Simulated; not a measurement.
# Optical spectrum of BaTiO3, level by level

How far do the settings move the optical read-outs of BaTiO3?

Method: DFT, PBE, plane-wave PAW, default files, scalar-relativistic, independent-particle optical response without local fields.

This is a report of a sequence of runs, with most program output left out.

## 1. The starting structure

The structure is tetragonal, space group P4/mmm (No. 123). Conventional cell: a = 4.000 Å, b = 4.000 Å, c = 4.018 Å, α = 90.00°, β = 90.00°, γ = 90.00°. Nearest to Ba lie 12 O at 2.83 Å. Nearest to Ti lie 6 O at 2.00 to 2.01 Å. Nearest to O lie 2 Ti at 2.00 Å and 4 Ba at 2.83 Å. Nearest to O lie 2 Ti at 2.01 Å and 4 Ba at 2.83 Å. Farther neighbours and most contacts between anions are not listed.

## 2. Spectrum

The spectrum is a sum over vertical transitions between filled and empty bands at the fixed density, so many empty bands are needed.

input.yaml

```yaml
crystal:
  lattice:
    - [3.9998, 0.0, 0.0]
    - [0.0, 3.9998, 0.0]
    - [0.0, 0.0, 4.018]
  atoms:
    - { symbol: Ba, position: [0.0, 0.0, 0.0] }
    - { symbol: Ti, position: [0.5, 0.5, 0.5] }
    - { symbol: O, position: [0.0, 0.5, 0.5] }
    - { symbol: O, position: [0.5, 0.0, 0.5] }
    - { symbol: O, position: [0.5, 0.5, 0.0] }
kpoints:
  mp_grid: { grid: [6, 6, 6] }
scf:
  occupations: { method: fixed }
hamiltonian:
  xc: pbe
  pseudopotentials: { kind: paw }
output:
  optics:
    e_range: [0, 22]
    de: 0.05
    sigma: 0.2
    nscf_kmesh: { grid: [8, 8, 8] }
    bands: { spectra_wanted_up_to: 22 }
```

Launch:

```
> dft run input.yaml --threads 4 --pin off --max-ram 8192MiB --backend cpu --events-out ev --progress --plain --runs-dir out
```

Wall time 22 s (4 threads of Arm Neoverse V2, shared host); peak memory 1.4 GiB; 82 s of CPU time.

Read-outs, printed or worked out from the files:

| Quantity | Value |
| --- | --- |
| electronic dielectric constant ε∞, mean over x, y and z (by symmetry where fewer were run) | 6.839 |
| absorption onset, first axis (α over 10⁴ cm⁻¹, or the direct gap if that lies higher) | 1.908 eV |
| main peak of Im epsilon, first axis | 4.127 eV |
| photocurrent from vertical transitions in a film 500 nm thick on a perfect mirror (two passes), AM1.5G, no front reflection, all carriers collected | 16.02 mA/cm² |
| least direct gap on the mesh | 1.908 eV |
| bands summed | 61 |
| spectra valid up to | 30.65 eV |
| program's estimate of the k-sum error in Im epsilon | 0.13 % |
| electrons in the f-sum | 27.35 |

Im ε against photon energy; read off at these points:

| photon energy (eV) | E ∥ x or y | E ∥ z |
| --- | --- | --- |
| 1.50 | 6.0e-4 | 7.2e-4 |
| 2.00 | 0.586 | 0.608 |
| 2.50 | 2.57 | 2.56 |
| 3.00 | 4.12 | 4.16 |
| 3.50 | 6.43 | 6.38 |
| 4.00 | 9.25 | 9.03 |
| 4.15 | 9.56 | 9.40 |
| 4.50 | 6.30 | 6.25 |
| 5.00 | 3.61 | 3.65 |
| 5.50 | 2.76 | 2.80 |
| 6.00 | 2.58 | 2.61 |
| 6.50 | 3.98 | 3.93 |
| 7.00 | 4.49 | 4.49 |
| 7.50 | 3.71 | 3.63 |
| 8.00 | 3.91 | 3.84 |
| 8.50 | 5.03 | 4.88 |
| 8.75 | 5.25 | 5.12 |
| 8.80 | 5.25 | 5.13 |
| 9.00 | 4.91 | 4.91 |
| 9.50 | 4.14 | 4.17 |
| 10.00 | 4.67 | 4.63 |
| 10.50 | 4.17 | 4.15 |
| 11.00 | 3.38 | 3.39 |
| 11.50 | 2.85 | 2.88 |
| 12.00 | 2.61 | 2.63 |
| 12.50 | 1.39 | 1.40 |
| 13.00 | 1.14 | 1.15 |
| 13.50 | 0.970 | 0.987 |
| 14.00 | 0.781 | 0.797 |
| 14.50 | 0.420 | 0.419 |
| 15.00 | 0.535 | 0.481 |
| 15.50 | 1.28 | 1.21 |
| 16.00 | 1.20 | 1.19 |
| 16.50 | 1.34 | 1.31 |
| 17.00 | 2.03 | 2.05 |
| 17.50 | 2.77 | 2.83 |
| 18.00 | 4.17 | 4.30 |
| 18.50 | 4.57 | 4.61 |
| 19.00 | 4.83 | 4.81 |
| 19.50 | 3.15 | 3.11 |
| 20.00 | 2.16 | 2.18 |
| 20.50 | 1.86 | 1.86 |
| 21.00 | 2.06 | 2.06 |
| 21.50 | 1.67 | 1.66 |
| 22.00 | 1.33 | 1.31 |

## 3. Sum at the mesh points, 8×8×8

Without k·p interpolation the sum runs over the mesh points alone, as most programs do it; it is cheaper and noisier.

Changes to input.yaml since step 2:

```diff
@@ -24,2 +24,3 @@
     nscf_kmesh: { grid: [8, 8, 8] }
+    kdotp_interpolation: "off"
     bands: { spectra_wanted_up_to: 22 }
```

It took 9.8 s on 4 threads; peak memory 0.61 GiB; 36 s of CPU time.

Numbers from this step:

| Item | Value |
| --- | --- |
| electronic dielectric constant ε∞, mean over x, y and z (by symmetry where fewer were run) | 6.845 |
| electrons in the f-sum | 27.34 |

The sum runs over mesh points 0.20 Å⁻¹ apart with no interpolation, so peaks are partly noise of the mesh and static values carry its error.

The Im ε, E ∥ x or y has structure finer than the step of the table below, so its rows give means over 1 eV, whole bins alone (the curve runs from 0 to 22 eV). Peaks (eV: height): base run 4.2: 9.56, 8.8: 5.25, 19.0: 4.83; sum at the mesh points, 8×8×8 3.3: 6.54, 4.0: 10.0, 6.8: 4.94, 9.1: 5.36, 18.9: 4.78.

The runs together, line E ∥ x or y. Table of Im ε, E ∥ x or y by photon energy; means over each step:

```csv
photon energy (eV),base run,"sum at the mesh points, 8×8×8"
1,2.7e-5,1.5e-4
2,0.823,0.796
3,4.36,4.51
4,8.17,8.12
5,3.88,3.79
6,2.91,2.85
7,4.23,4.40
8,4.08,3.98
9,4.80,4.81
10,4.44,4.45
11,3.32,3.29
12,2.41,2.43
13,1.13,1.12
14,0.747,0.771
15,0.660,0.632
16,1.29,1.31
17,2.01,1.98
18,4.01,4.04
19,4.35,4.23
20,2.22,2.36
21,1.97,1.93
```

ε∞ hardly moves (6.839 to 6.845) and the least direct gap stays at 1.91 eV, in 45 % of the base run's time.

## 4. Norm-conserving files

The geometry of step 2 again, with the potentials and the cutoff changed.

Another family of potentials for the same physics.

This step: DFT, PBE, plane waves, norm-conserving files, scalar-relativistic, independent-particle optical response without local fields.

Changes to input.yaml since step 3:

```diff
@@ -17,3 +17,3 @@
   xc: pbe
-  pseudopotentials: { kind: paw }
+  pseudopotentials: { kind: nc }
 output:
@@ -24,3 +24,2 @@
     nscf_kmesh: { grid: [8, 8, 8] }
-    kdotp_interpolation: "off"
     bands: { spectra_wanted_up_to: 22 }
```

The cutoff isn't typed and follows the default for these files.

The job ended after 62 s (4 threads; peak memory 2.2 GiB).

Numbers from this step:

```
electronic dielectric constant ε∞, mean over x, y and z (by symmetry where fewer were run)                                                          : 6.844
absorption onset, first axis (α over 10⁴ cm⁻¹, or the direct gap if that lies higher)                                                               : 1.912 eV
main peak of Im epsilon, first axis                                                                                                                 : 4.133 eV
photocurrent from vertical transitions in a film 500 nm thick on a perfect mirror (two passes), AM1.5G, no front reflection, all carriers collected : 15.93 mA/cm²
least direct gap on the mesh                                                                                                                        : 1.912 eV
spectra valid up to                                                                                                                                 : 30.69 eV
program's estimate of the k-sum error in Im epsilon                                                                                                 : 0.15 %
electrons in the f-sum                                                                                                                              : 27.79
```

The runs together, line E ∥ x or y. Table of Im ε, E ∥ x or y by photon energy; read off at these points:

```csv
photon energy (eV),base run,norm-conserving files
1.50,6.0e-4,5.4e-4
2.00,0.586,0.570
2.50,2.57,2.54
3.00,4.12,4.12
3.50,6.43,6.40
4.00,9.25,9.17
4.15,9.56,9.52
4.50,6.30,6.33
5.00,3.61,3.63
5.50,2.76,2.76
6.00,2.58,2.57
6.50,3.98,3.96
7.00,4.49,4.51
7.50,3.71,3.75
8.00,3.91,3.90
8.50,5.03,5.01
8.75,5.25,5.24
9.00,4.91,4.93
9.50,4.14,4.16
10.00,4.67,4.68
10.50,4.17,4.21
11.00,3.38,3.41
11.50,2.85,2.90
12.00,2.61,2.60
12.50,1.39,1.36
13.00,1.14,1.14
13.50,0.970,0.988
14.00,0.781,0.748
14.50,0.420,0.400
15.00,0.535,0.521
15.50,1.28,1.31
16.00,1.20,1.21
16.50,1.34,1.37
17.00,2.03,2.08
17.50,2.77,2.82
18.00,4.17,4.25
18.50,4.57,4.71
19.00,4.83,4.98
19.50,3.15,3.22
20.00,2.16,2.16
20.50,1.86,1.90
21.00,2.06,2.11
21.50,1.67,1.67
22.00,1.33,1.33
```

ε∞ stays at 6.84, the least direct gap stays at 1.91 eV, the onset stays at 1.91 eV and the main peak stays at 4.13 eV, at 2.9 times the base run's time.

## 5. All-electron LAPW

An all-electron basis checks the pseudopotential approximation; it sums at mesh points, without interpolation.

This step: DFT, PBE, all-electron LAPW, scalar-relativistic, independent-particle optical response without local fields.

Changes to input.yaml since step 4:

```diff
@@ -17,3 +17,3 @@
   xc: pbe
-  pseudopotentials: { kind: nc }
+  pseudopotentials: { kind: all_electron, lapw: {} }
 output:
```

It took 56 s on 4 threads; peak memory 1.2 GiB; 3.7 min of CPU time.

This step gave:

* electronic dielectric constant ε∞, mean over x, y and z (by symmetry where fewer were run): 6.826
* least direct gap on the mesh: 1.904 eV
* bands summed: 82
* spectra valid up to: 32.65 eV
* electrons in the f-sum: 39.70

The sum runs over mesh points 0.20 Å⁻¹ apart with no interpolation, so peaks are partly noise of the mesh and static values carry its error.

The Im ε, E ∥ x or y has structure finer than the step of the table below, so its rows give means over 1 eV, whole bins alone (the curve runs from 0 to 22 eV). Peaks (eV: height): base run 4.2: 9.56, 8.8: 5.25, 19.0: 4.83; all-electron LAPW 3.3: 6.57, 4.0: 10.0, 6.8: 4.94, 9.1: 5.36, 18.9: 4.78.

The runs together, line E ∥ x or y. The Im ε, E ∥ x or y by photon energy; means over each step:

| photon energy (eV) | base run | all-electron LAPW |
| --- | --- | --- |
| 1 | 2.7e-5 | 1.7e-4 |
| 2 | 0.823 | 0.808 |
| 3 | 4.36 | 4.53 |
| 4 | 8.17 | 8.13 |
| 5 | 3.88 | 3.79 |
| 6 | 2.91 | 2.85 |
| 7 | 4.23 | 4.40 |
| 8 | 4.08 | 3.99 |
| 9 | 4.80 | 4.81 |
| 10 | 4.44 | 4.45 |
| 11 | 3.32 | 3.29 |
| 12 | 2.41 | 2.43 |
| 13 | 1.13 | 1.12 |
| 14 | 0.747 | 0.769 |
| 15 | 0.660 | 0.633 |
| 16 | 1.29 | 1.31 |
| 17 | 2.01 | 1.99 |
| 18 | 4.01 | 4.04 |
| 19 | 4.35 | 4.24 |
| 20 | 2.22 | 2.36 |
| 21 | 1.97 | 1.93 |

ε∞ goes from 6.84 to 6.83 and the least direct gap goes from 1.91 to 1.90 eV, at 2.6 times the base run's time. This run lacks the estimate for the higher bands; the summed bands alone gave 6.77 in the other. Part of this change is the error of a sum at mesh points without interpolation, not the method.

## 6. Cost and result

Times are for 4 threads of Arm Neoverse V2, shared host. The series side by side:

```
no.                                              run  electronic dielectric constant ε∞, mean over x, y and z (by symmetry where fewer were run)  least direct gap on the mesh (eV)   time  memory (GiB)
  1                                         spectrum                                                                                       6.839                              1.908   22 s           1.4
  2  sum at the mesh points, 8×8×8 (k not converged)                                                                                       6.845                              1.908  9.8 s          0.61
  3                            norm-conserving files                                                                                       6.844                              1.912   62 s           2.2
  4              all-electron LAPW (k not converged)                                                                                       6.826                              1.904   56 s           1.2
```

## 7. Results

| Quantity | Value |
| --- | --- |
| electronic dielectric constant ε∞, mean over x, y and z (by symmetry where fewer were run) (independent particles) | 6.84 |
| absorption onset, first axis (α over 10⁴ cm⁻¹, or the direct gap if that lies higher) | 1.91 eV |
| main peak of Im epsilon, first axis | 4.13 eV |
| photocurrent from vertical transitions in a film 500 nm thick on a perfect mirror (two passes), AM1.5G, no front reflection, all carriers collected | 16.0 mA/cm² |

ε∞ changes by under 1 % in “all-electron LAPW, against the summed bands alone”, “sum at the mesh points, 8×8×8” and “norm-conserving files”. Absorption passes 10⁴ cm⁻¹ from the direct gap on, 1.91 eV, inside the visible range. Excitons and phonon-assisted transitions are missing, and so are local fields; PBE gaps are as a rule too small, which pulls the onset down and ε∞ up. In the base run ε includes the program's bounded estimate of what the bands above those summed add. Spin-orbit coupling is left out although heavy atoms are present.

[Logs are printed without paths, hosts, clocks, repeated set-up lines and the standing remarks that a program may print on its own settings, such as how far it seeks lower states.]

[Hosts, paths, dates, database ids (printed as entryN), source tags and the programs' standing remarks are cut or masked in the printed files.]
